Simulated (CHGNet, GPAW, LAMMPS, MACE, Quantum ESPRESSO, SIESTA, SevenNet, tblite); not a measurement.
## GPAW on Cd23Hg13Se20S16 with crystalline order left by the classical run (72 atoms): settings against a plane-wave reference

Wanted: GPAW inputs and outputs for Cd23Hg13Se20S16 with crystalline order left by the classical run (72 atoms), checked against a plane-wave reference.

Main program and level: GPAW 26.7.0; the method is named at each step.

## Step 1: Starting point

The cell holds 72 atoms: 23 Cd, 13 Hg, 20 Se and 16 S. Its edges and angles: a = 12.494 Å, b = 12.494 Å, c = 12.494 Å, α = 90.0°, β = 90.0°, γ = 90.0°. 72 atoms (23 Cd, 13 Hg, 20 Se, 16 S) placed at random at 6.2 g/cm³, melted at 2500 K for 10 ps at fixed volume with the Stillinger-Weber II-VI potential (Zhou et al., Phys. Rev. B 88, 085309 (2013)). Quenched from 2500 K to 500 K at 5 K/ps and fixed volume, held 5 ps, then minimised at fixed cell.

The yardstick, on the same geometry:

```
method                 : Kohn-Sham DFT, PBE, SSSP efficiency 1.3.0 pseudopotentials, plane waves (Quantum ESPRESSO 7.5); sssp-pbe-1.3.0-efficiency, cutoffs 60/480 Ry, Γ point
r.m.s. force component : 0.3712 eV/Å
longest force          : 2.729 eV/Å
pressure               : 1.697 GPa
time                   : 48 min on 1 thread of Arm Neoverse V2, shared host
CPU time               : 48 min
```

## Step 2: PBE, LCAO dzp, h 0.2 Å

Method: Kohn-Sham DFT, PBE, PAW, atomic orbitals (dzp).

Contents of run.py:

```python
import numpy as np
from ase.io import read
from gpaw import GPAW, FermiDirac

atoms = read("structure.xyz")
atoms.calc = GPAW(
    mode="lcao",
    basis="dzp",
    h=0.2,
    xc="PBE",
    kpts={"size": (1, 1, 1), "gamma": True},
    occupations=FermiDirac(0.05),
    maxiter=200,
    symmetry={"point_group": False},
    txt="gpaw.txt",
)
energy = atoms.get_potential_energy(force_consistent=True)
forces = atoms.get_forces()
print(f"energy {energy:.6f} eV")
print("forces (eV/A)")
for i, (a, f) in enumerate(zip(atoms, forces)):
    print(f"{i:4d} {a.symbol:2s} {f[0]:10.5f} {f[1]:10.5f} {f[2]:10.5f}")
print(f"Fermi level {atoms.calc.get_fermi_level():.4f} eV")
for k in range(len(atoms.calc.get_ibz_k_points())):
    for s in range(atoms.calc.get_number_of_spins()):
        e = atoms.calc.get_eigenvalues(kpt=k, spin=s)
        n = np.searchsorted(e, atoms.calc.get_fermi_level())
        print(f"k {k} spin {s} levels about the Fermi level:", np.round(e[max(n - 6, 0):n], 4).tolist(), "|", np.round(e[n:n + 6], 4).tolist())
```

Contents of structure.xyz:

```xyz
72
Lattice="12.49410 0.00000 0.00000 0.00000 12.49410 0.00000 0.00000 0.00000 12.49410" Properties=species:S:1:pos:R:3 pbc="T T T"
Cd 0.71041 8.28859 9.92956
Cd 9.91094 10.10298 4.26848
Cd 5.22653 7.34328 10.66971
Cd 9.22827 6.29440 2.93336
Cd 7.43561 5.06711 8.00909
Cd 5.16606 11.36963 3.56732
Cd 10.21468 3.09604 4.97702
Cd 1.75505 9.33971 5.08023
Cd 6.86613 0.00750 10.99031
Cd 3.28820 6.44671 7.15824
Cd 11.00106 6.96134 6.67160
Cd 7.82343 9.39556 0.72866
Cd 1.95108 5.18343 12.25047
Cd 4.09632 10.55851 8.43427
Cd 1.17020 5.20854 3.71062
Cd 7.63827 12.25221 7.00994
Cd 4.09232 2.07202 6.25417
Cd 3.23210 10.73443 0.03273
Cd 0.39269 12.41126 2.95460
Cd 6.69034 4.12155 0.01987
Cd 10.96832 11.57716 11.74533
Cd 0.01424 8.46163 1.45831
Cd 4.40092 7.37814 2.25456
Hg 3.50160 2.08302 1.54964
Hg 6.73869 8.32932 5.64321
Hg 5.93570 4.28885 4.15591
Hg 0.89595 1.77903 10.44369
Hg 3.98274 1.95795 10.59675
Hg 9.88246 6.25892 11.23207
Hg 9.73178 2.47646 9.40431
Hg 8.26472 0.96917 2.10288
Hg 11.75720 11.17422 7.91251
Hg 11.28717 3.18200 0.97329
Hg 8.63167 9.10745 9.27824
Hg 1.35661 1.42908 6.78330
Hg 2.96872 4.50075 8.62730
Se 3.27858 8.19888 9.07209
Se 1.05925 6.87550 5.73392
Se 7.80669 10.97507 2.75882
Se 0.42880 3.54845 8.50124
Se 9.30061 3.78334 11.71147
Se 0.02449 5.87972 10.57751
Se 6.14335 1.64660 0.57036
Se 6.64161 5.70830 2.14799
Se 5.75553 5.99804 6.18171
Se 5.18568 8.83445 0.30061
Se 3.34555 3.43250 3.90728
Se 10.07149 4.42966 7.28581
Se 10.86075 0.63408 1.34824
Se 9.94905 7.70399 0.93193
Se 4.38355 8.98913 4.32808
Se 0.67131 9.93881 11.94861
Se 5.56725 3.02157 8.44676
Se 4.38780 4.94417 11.13387
Se 6.65261 9.98204 7.67638
Se 1.83988 11.19371 7.02643
[... 12 atom lines left out ...]
S 11.15623 4.52899 3.14601
S 3.03744 12.18625 2.15061
S 7.66401 6.83477 9.85872
S 9.22602 7.80494 4.97927
```

Run with:

```bash
$ OMP_NUM_THREADS=1 python run.py > output.txt
```

What it wrote:

```text
energy -161.264184 eV
forces (eV/A)
   0 Cd    0.03591   -0.05163   -0.13621
   1 Cd    0.11614    0.17134   -0.14265
   2 Cd    0.37214    0.25857   -0.20497
   3 Cd   -0.18567   -0.42772    0.29851
   4 Cd    0.51570    0.01034   -0.17628
   5 Cd    0.04113    0.28229    0.00828
   6 Cd   -0.26832   -0.38066    0.14973
   7 Cd    0.08102    0.21196   -0.15515
   8 Cd   -0.08514   -0.17324    0.32292
   9 Cd    0.39994    1.92916   -2.02722
  10 Cd   -0.00495   -0.09731    0.13232
  11 Cd   -0.23195   -0.44879    0.23269
  12 Cd    0.17383    0.43916   -0.04290
  13 Cd   -0.01422    0.35895   -0.30558
  14 Cd   -0.06192   -0.32617   -0.05455
  15 Cd    0.41682    0.27286   -0.50670
  16 Cd    0.32538   -0.00788   -0.23483
  17 Cd   -0.18753   -0.00662    0.23873
  18 Cd    0.29774    0.23609    0.15343
  19 Cd    0.04054    0.24091   -0.06522
  20 Cd   -0.00987   -0.39505    0.31169
  21 Cd   -0.00119   -0.43725    0.19557
  22 Cd   -0.24210   -0.40885    0.16243
  23 Hg    0.17577    0.17620    0.06345
[...]
64 S     0.05914    0.13461   -0.16297
  65 S    -0.08328   -0.09935   -0.23207
  66 S     0.14383    0.64675   -0.35136
  67 S     0.17266   -0.56281   -0.00291
  68 S     0.32861    0.48470   -0.09883
  69 S    -0.27638   -0.74811    0.32043
  70 S    -0.17230   -0.38160    0.09769
  71 S    -0.13856   -0.24993    0.07052
Fermi level 4.1348 eV
k 0 spin 0 levels about the Fermi level: [3.5236, 3.6297, 3.6836, 3.7661, 4.0066, 4.0512] | [4.1952, 4.5084, 4.6147, 5.1811, 5.4255, 5.5875]
```

gpaw.txt:

```text
Input parameters:
  mode=LCAO(),
  basis={'default': 'dzp'},
  h=0.2,
  kpts=MonkhorstPack(size=(1, 1, 1), gamma=True),
  maxiter=200,
  occupations=Occupations(name='fermi-dirac', width=0.05, fixmagmom=False),
  symmetry=Symmetry(point_group=False),
  xc=XC(name='PBE')
Unit cell  # Å
| periodic |         x |         y |         z |   lengths |    angles |
|----------|-----------|-----------|-----------|-----------|-----------|
|      yes | 12.494100 |  0.000000 |  0.000000 | 12.494100 | 90.000000 |
|      yes |  0.000000 | 12.494100 |  0.000000 | 12.494100 | 90.000000 |
|      yes |  0.000000 |  0.000000 | 12.494100 | 12.494100 | 90.000000 |
Number of symmetries: 1
Symmetry operations  # r_c * U_cc + t_c -> r_c
|   | kind |            matrix            |
|---|------|------------------------------|
| 0 |  E   |  1, 0, 0,  0, 1, 0,  0, 0, 1 |
BZ-sampling:
  Number of BZ points: 1
  Number of IBZ points: 1
  Monkhorst-Pack size: [1, 1, 1]
  Monkhorst-Pack shift: [0, 0, 0]
[... lines left out ...]
  Fermi-Dirac:
[... lines left out ...]
xc functional:
  name: PBE with 2 nearest neighbor stencil
interpolation: tri-quintic # 5. degree polynomial
convergence criteria:
- Maximum [total energy] change in last 3 cyles: 0.0005 eV / valence electron
- Maximum integral of absolute [dens]ity change: 0.0001 electrons / valence electron
- Maximum integral of absolute [eigenst]ate change: 4e-08 eV^2 / valence electron
maximum number of iterations: 200
SCF iterations
|iter     |      energy | eigst |  dens |
|---------|-------------|-------|-------|
|iter:   1| -174.100598 |      c|       |
|iter:   2| -170.186924 |      c| -1.28 |
|iter:   3| -166.684959 |      c| -1.33 |
|iter:   4| -161.773859 |      c| -1.53 |
|iter:   5| -164.365635 |      c| -1.75 |
|iter:   6| -161.411495 |      c| -1.80 |
|iter:   7| -161.429935 |      c| -2.10 |
|iter:   8| -161.295125c|      c| -2.29 |
|iter:   9| -161.243407c|      c| -2.58 |
|iter:  10| -161.208731c|      c| -2.73 |
|iter:  11| -161.201782c|      c| -3.19 |
|iter:  12| -161.202021c|      c| -3.37 |
|iter:  13| -161.201787c|      c| -3.68 |
|iter:  14| -161.201901c|      c| -4.09c|
Converged in 14 steps
Energy contributions relative to reference atoms: (reference = -11926799.406167)
Energy contributions:
  Kinetic:         704.314705
  Coulomb:        -612.417660
  Zero:              3.454016
  External:          0.000000
  Xc:             -256.490678
  Entropy:          -0.124568
  Spinorbit:         0.000000
  ----------------------------
  Free energy:    -161.264184
  Extrapolated:   -161.201901
dipole moment: (-104.935337, 31.370801, -103.592588)  # |e|*Ang
Fermi level: 4.135
Eigenvalues  # (at kpt = [0.000, 0.000, 0.000])
| band index |      eig [eV] | occ [0-2] |
|------------|---------------|-----------|
|          0 |       -59.114 |     2.000 |
|        ... |               |           |
|        355 |         3.407 |     2.000 |
|        356 |         3.492 |     2.000 |
[...]
|        370 |         5.842 |     0.000 |
|        ... |               |           |
|        439 |        10.166 |     0.000 |
Gap: 0.144 eV
Transition (v -> c):
  (s=0, k=0, n=362, [0.00, 0.00, 0.00]) -> (s=0, k=0, n=363, [0.00, 0.00, 0.00])
No difference between direct/indirect transitions
```

Banners, paths, timers and routine set-up lines are dropped from the logs unmarked, and long logs keep their key lines alone; longer cuts are marked.

Numbers from this run, and their distance from the reference:

| Property | Result |
| --- | --- |
| r.m.s. force component | 0.3975 eV/Å |
| r.m.s. difference of force components | 50.55 meV/Å |
| longest difference of force vectors | 226.9 meV/Å |
| force difference over r.m.s. force | 13.62 % |
| slope of forces against the reference's | 1.064 |
| correlation of force components | 0.9937 |

Length of the force difference by element (eV/Å):

| element | atoms | mean | most |
| --- | --- | --- | --- |
| Cd | 23 | 0.049 | 0.16 |
| Hg | 13 | 0.093 | 0.14 |
| S | 16 | 0.098 | 0.23 |
| Se | 20 | 0.083 | 0.18 |

The surroundings of Se42, which has 3 bonded neighbours where the commonest count for Se is 4, nearest first, numbered as they follow in the input and with coordinates relative to it.

| atom | x | y | z | distance (Å) | bonds | Fx | Fy | Fz (eV/Å) |
| --- | --- | --- | --- | --- | --- | --- | --- | --- |
| Se42 | 0.00 | 0.00 | 0.00 | 0.00 | 3 | -0.29 | -0.35 | -0.38 |
| Cd1 | 0.69 | 2.41 | -0.65 | 2.59 | 4 | 0.04 | -0.05 | -0.14 |
| Cd13 | 1.93 | -0.70 | 1.67 | 2.64 | 4 | 0.17 | 0.44 | -0.04 |
| Hg29 | -2.64 | 0.38 | 0.65 | 2.74 | 4 | 0.27 | 0.22 | -0.13 |
| Se40 | 0.40 | -2.33 | -2.08 | 3.15 | 3 | 0.64 | 0.05 | -0.28 |
| Hg36 | 2.94 | -1.38 | -1.95 | 3.79 | 3 | -0.19 | -2.50 | 1.35 |
| S58 | -1.42 | 2.90 | -2.10 | 3.85 | 4 | -0.11 | -0.20 | 0.11 |
| S68 | 1.26 | -3.03 | 2.19 | 3.95 | 4 | 0.17 | -0.56 | 0.00 |
| Se41 | -3.22 | -2.10 | 1.13 | 4.00 | 4 | -0.28 | -0.55 | 0.09 |

Atoms are counted from 1 here, from 0 in the log.

Forces lie 14 % from the reference's.

## Step 3: LDA, LCAO dzp, h 0.2 Å

Method: Kohn-Sham DFT, LDA, PAW, atomic orbitals (dzp).

run.py, as its differences from that of step 2:

```diff
@@ -9,3 +9,3 @@
     h=0.2,
-    xc="PBE",
+    xc="LDA",
     kpts={"size": (1, 1, 1), "gamma": True},
```

structure.xyz is that of step 2.

What it wrote:

```text
energy -207.779057 eV
forces (eV/A)
   0 Cd   -0.02676   -0.11072   -0.04256
   1 Cd    0.10403    0.13665   -0.02805
   2 Cd    0.29367    0.17433   -0.14512
   3 Cd   -0.11591   -0.26790    0.21181
   4 Cd    0.41602    0.10424   -0.17389
   5 Cd    0.07236    0.21046    0.09279
[...]
69 S    -0.18126   -0.62227    0.16631
  70 S    -0.10623   -0.29737    0.03971
  71 S    -0.14146   -0.15513   -0.02113
Fermi level 3.7946 eV
k 0 spin 0 levels about the Fermi level: [3.1917, 3.2245, 3.2939, 3.4276, 3.6535, 3.7111] | [3.8598, 4.1158, 4.2349, 4.7723, 4.9929, 5.1521]
```

gpaw.txt:

```text
Input parameters:
  mode=LCAO(),
  basis={'default': 'dzp'},
  h=0.2,
  kpts=MonkhorstPack(size=(1, 1, 1), gamma=True),
  maxiter=200,
  occupations=Occupations(name='fermi-dirac', width=0.05, fixmagmom=False),
[... lines left out ...]
  Fermi-Dirac:
[... lines left out ...]
convergence criteria:
- Maximum [total energy] change in last 3 cyles: 0.0005 eV / valence electron
[... lines left out ...]
Converged in 14 steps
[... lines left out ...]
  Free energy:    -207.779057
[... lines left out ...]
Fermi level: 3.795
[... lines left out ...]
|        ... |               |           |
|        439 |         9.688 |     0.000 |
Gap: 0.149 eV
Transition (v -> c):
  (s=0, k=0, n=362, [0.00, 0.00, 0.00]) -> (s=0, k=0, n=363, [0.00, 0.00, 0.00])
No difference between direct/indirect transitions
```

Numbers from this run, and their distance from the reference:

| Quantity | Value |
| --- | --- |
| r.m.s. force component | 0.3345 eV/Å |
| r.m.s. difference of force components | 71.14 meV/Å |
| longest difference of force vectors | 253.3 meV/Å |
| force difference over r.m.s. force | 19.16 % |
| slope of forces against the reference's | 0.8876 |
| correlation of force components | 0.9851 |

Against the first run (14 %), the force difference from the reference is 19 %; the model has changed, so this is no error of the program alone.

## Step 4: PBE, grid h 0.24 Å

Method: Kohn-Sham DFT, PBE, PAW, finite differences on a real-space grid.

run.py, as its differences from that of step 3:

```diff
@@ -3,2 +3,3 @@
 from gpaw import GPAW, FermiDirac
+from ase.parallel import parprint as print
 
@@ -6,6 +7,5 @@
 atoms.calc = GPAW(
-    mode="lcao",
-    basis="dzp",
-    h=0.2,
-    xc="LDA",
+    mode="fd",
+    h=0.24,
+    xc="PBE",
     kpts={"size": (1, 1, 1), "gamma": True},
@@ -14,2 +14,3 @@
     symmetry={"point_group": False},
+    nbands=663,
     txt="gpaw.txt",
```

structure.xyz is that of step 3.

Run with:

```bash
$ OMP_NUM_THREADS=1 mpirun -np 4 gpaw python run.py > output.txt
```

What it wrote:

```text
energy -191.604193 eV
forces (eV/A)
   0 Cd    0.04457   -0.08140   -0.12597
   1 Cd    0.14251    0.15171   -0.14929
   2 Cd    0.26694    0.22777   -0.16524
   3 Cd   -0.12645   -0.36444    0.27675
   4 Cd    0.44851    0.08891   -0.12007
   5 Cd    0.01892    0.21751    0.04298
[...]
69 S    -0.35067   -0.54191    0.22907
  70 S    -0.19903   -0.30737    0.05348
  71 S    -0.16941   -0.26039    0.11579
Fermi level 4.0878 eV
k 0 spin 0 levels about the Fermi level: [3.4751, 3.5856, 3.6561, 3.7262, 3.97, 4.0011] | [4.1461, 4.4794, 4.5775, 5.1466, 5.3972, 5.572]
```

gpaw.txt:

```text
Input parameters:
  mode=FD(),
  h=0.24,
  kpts=MonkhorstPack(size=(1, 1, 1), gamma=True),
  maxiter=200,
  nbands=663,
  occupations=Occupations(name='fermi-dirac', width=0.05, fixmagmom=False),
[... lines left out ...]
  Converge bands: occupied
[... lines left out ...]
  Fermi-Dirac:
[... lines left out ...]
convergence criteria:
- Maximum [total energy] change in last 3 cyles: 0.0005 eV / valence electron
[... lines left out ...]
Converged in 23 steps
[... lines left out ...]
  Free energy:    -191.604193
[... lines left out ...]
Fermi level: 4.088
[... lines left out ...]
|        ... |               |           |
|        355 |         3.364 |     2.000 |
|        356 |         3.445 |     2.000 |
[...]
|        370 |         5.806 |     0.000 |
|        ... |               |           |
|        662 |        18.768 |     0.000 |
Gap: 0.145 eV
Transition (v -> c):
  (s=0, k=0, n=362, [0.00, 0.00, 0.00]) -> (s=0, k=0, n=363, [0.00, 0.00, 0.00])
No difference between direct/indirect transitions
```

Hardware: 4 MPI ranks.

Numbers from this run, and their distance from the reference:

```yaml
r_m_s_force_component: 0.3716 eV/Å
r_m_s_difference_of_force_components: 42.51 meV/Å
longest_difference_of_force_vectors: 183.5 meV/Å
force_difference_over_r_m_s_force: 11.45 %
slope_of_forces_against_the_reference_s: 0.9943
correlation_of_force_components: 0.9936
```

This is a coarse setting, run to see what it loses.

Against the first run (14 %), the force difference from the reference is 11 % (23 SCF steps against 14).

The forces add up to 0.82 eV/Å instead of zero, usually a sign of too coarse a grid.

## Step 5: PBE, plane waves 350 eV

Method: Kohn-Sham DFT, PBE, PAW, plane waves.

run.py, as its differences from that of step 4:

```diff
@@ -2,3 +2,3 @@
 from ase.io import read
-from gpaw import GPAW, FermiDirac
+from gpaw import GPAW, FermiDirac, PW
 from ase.parallel import parprint as print
@@ -7,4 +7,3 @@
 atoms.calc = GPAW(
-    mode="fd",
-    h=0.24,
+    mode=PW(350),
     xc="PBE",
@@ -23,2 +22,6 @@
     print(f"{i:4d} {a.symbol:2s} {f[0]:10.5f} {f[1]:10.5f} {f[2]:10.5f}")
+stress = -atoms.get_stress(voigt=False) * 160.21766
+print("stress (GPa, compression positive)")
+for row in stress:
+    print(" ".join(f"{x:10.4f}" for x in row))
 print(f"Fermi level {atoms.calc.get_fermi_level():.4f} eV")
```

structure.xyz is that of step 4.

What it wrote:

```text
energy -181.623073 eV
forces (eV/A)
   0 Cd    0.01769   -0.08158   -0.10886
   1 Cd    0.10779    0.15076   -0.10444
   2 Cd    0.33556    0.21961   -0.15803
   3 Cd   -0.13023   -0.36467    0.27245
   4 Cd    0.47788    0.04197   -0.15386
   5 Cd    0.01938    0.23595    0.03802
[...]
69 S    -0.31546   -0.60925    0.26896
  70 S    -0.18060   -0.34530    0.07384
  71 S    -0.13772   -0.23593    0.04999
stress (GPa, compression positive)
   -4.2857     1.2768    -0.2634
    1.2768     0.4238    -1.2324
   -0.2634    -1.2324     0.0295
Fermi level 4.0904 eV
k 0 spin 0 levels about the Fermi level: [3.4785, 3.5884, 3.6523, 3.7288, 3.9716, 4.0036] | [4.1493, 4.4782, 4.5775, 5.1448, 5.3931, 5.5642]
```

gpaw.txt:

```text
Input parameters:
  mode=PW(ecut=350.0),
  kpts=MonkhorstPack(size=(1, 1, 1), gamma=True),
  maxiter=200,
  nbands=663,
  occupations=Occupations(name='fermi-dirac', width=0.05, fixmagmom=False),
[... lines left out ...]
  Converge bands: occupied
[... lines left out ...]
  Fermi-Dirac:
[... lines left out ...]
convergence criteria:
- Maximum [total energy] change in last 3 cyles: 0.0005 eV / valence electron
[... lines left out ...]
Converged in 18 steps
[... lines left out ...]
  Free energy:    -181.623073
[... lines left out ...]
Fermi level: 4.090
[... lines left out ...]
|        ... |               |           |
[...]
Gap: 0.146 eV
Transition (v -> c):
  (s=0, k=0, n=362, [0.00, 0.00, 0.00]) -> (s=0, k=0, n=363, [0.00, 0.00, 0.00])
No difference between direct/indirect transitions
Stress tensor  # eV/Ang^3
|         x |         y |         z |
|-----------|-----------|-----------|
[...]
| -0.007969 | -0.002645 |  0.007692 |
|  0.001644 |  0.007692 | -0.000184 |
```

Compared with the plane-wave run:

| Quantity | Value |
| --- | --- |
| r.m.s. force component | 0.3708 eV/Å |
| r.m.s. difference of force components | 29.35 meV/Å |
| longest difference of force vectors | 97.52 meV/Å |
| force difference over r.m.s. force | 7.906 % |
| slope of forces against the reference's | 0.9956 |
| correlation of force components | 0.9969 |
| pressure | -1.278 GPa |
| pressure difference | -2.974 GPa |

Against the first run (14 %), the force difference from the reference is 7.9 %.

The run ends at a pressure of -1.28 GPa, with forces up to 2.7 eV/Å.

(Part 1 of 2 ends here.)

[Also dropped from logs without a mark: logging warnings of Python, and SIESTA's first energy breakdown and zero terms.]

[Logs are printed without paths, hosts, clocks, repeated set-up lines and the standing remarks that a program may print on its own settings, such as how far it seeks lower states.]

[Hosts, paths, dates, database ids (printed as entryN), source tags and the programs' standing remarks are cut or masked in the printed files.]
